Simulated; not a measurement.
Entries from a set of simulations; values are calculated unless marked as measured.

### Na2H2Pd (model structure) sheet: optical absorption

The cell holds 5 atoms: 1 Pd, 2 Na and 2 H. Cell: a = 3.530 Å, b = 4.993 Å, c = 18.400 Å, α = 90.0°, β = 90.0°, γ = 45.0°. All Li replaced by Na in a single layer of Li2H2Pd. Vacuum lies along c.

```
Pd Na H
1.0
     3.53032    0.00000    0.00000
     3.53032    3.53032    0.00000
     0.00000    0.00000   18.40000
Pd Na H
1 2 2
Direct
  0.00000 0.00000 0.50000
  0.00000 0.50000 0.41415
  0.00000 0.50000 0.58585
  0.00000 0.00000 0.40757
  0.00000 0.00000 0.59243
```

| Quantity | Value |
| --- | --- |
| method | DFT, PBE, plane-wave PAW, default files, scalar-relativistic, independent-particle optical response without local fields (and 2 further levels or steps) |
| program | unnamed code |
| settings of one run | response mesh 20×20×1, line width 0.1 eV, carrier damping 0.1 eV, cutoff 420 eV, Fermi-Dirac occupations, smearing width 0.05 eV, geometry relaxed |
| cost | 3 runs, 57 s in all on 4 threads of Intel Xeon 6975P-C (Granite Rapids), shared host (the runs of this entry) |
| notes | Values taken over the cell’s volume include its vacuum. The program’s warnings: optics band completion and optics on partly filled bands. The Fermi-Dirac width of 0.05 eV acts as an electron temperature of 580 K in the carriers’ term. The carriers’ damping of 0.1 eV is typed, not computed; it shapes the response at the lowest energies. |
| gap on the path | 0 eV |
| strongest absorbance peak | 5.96 eV |
| peak absorbance | 7.79 % |

At this level (PBE, independent particles) the Na2H2Pd sheet is metallic or nearly so and absorbs 2.5 % of green light at normal incidence. In the base run the highest peak of the absorbance, the carriers’ rise at the lowest energies apart, is 7.8 % of normally incident light, at 5.96 eV (E ∥ x, up to 15 eV).

[Logs are printed without paths, hosts, clocks, repeated set-up lines and the standing remarks that a program may print on its own settings, such as how far it seeks lower states.]

[Hosts, paths, dates, database ids (printed as entryN), source tags and the programs' standing remarks are cut or masked in the printed files.]
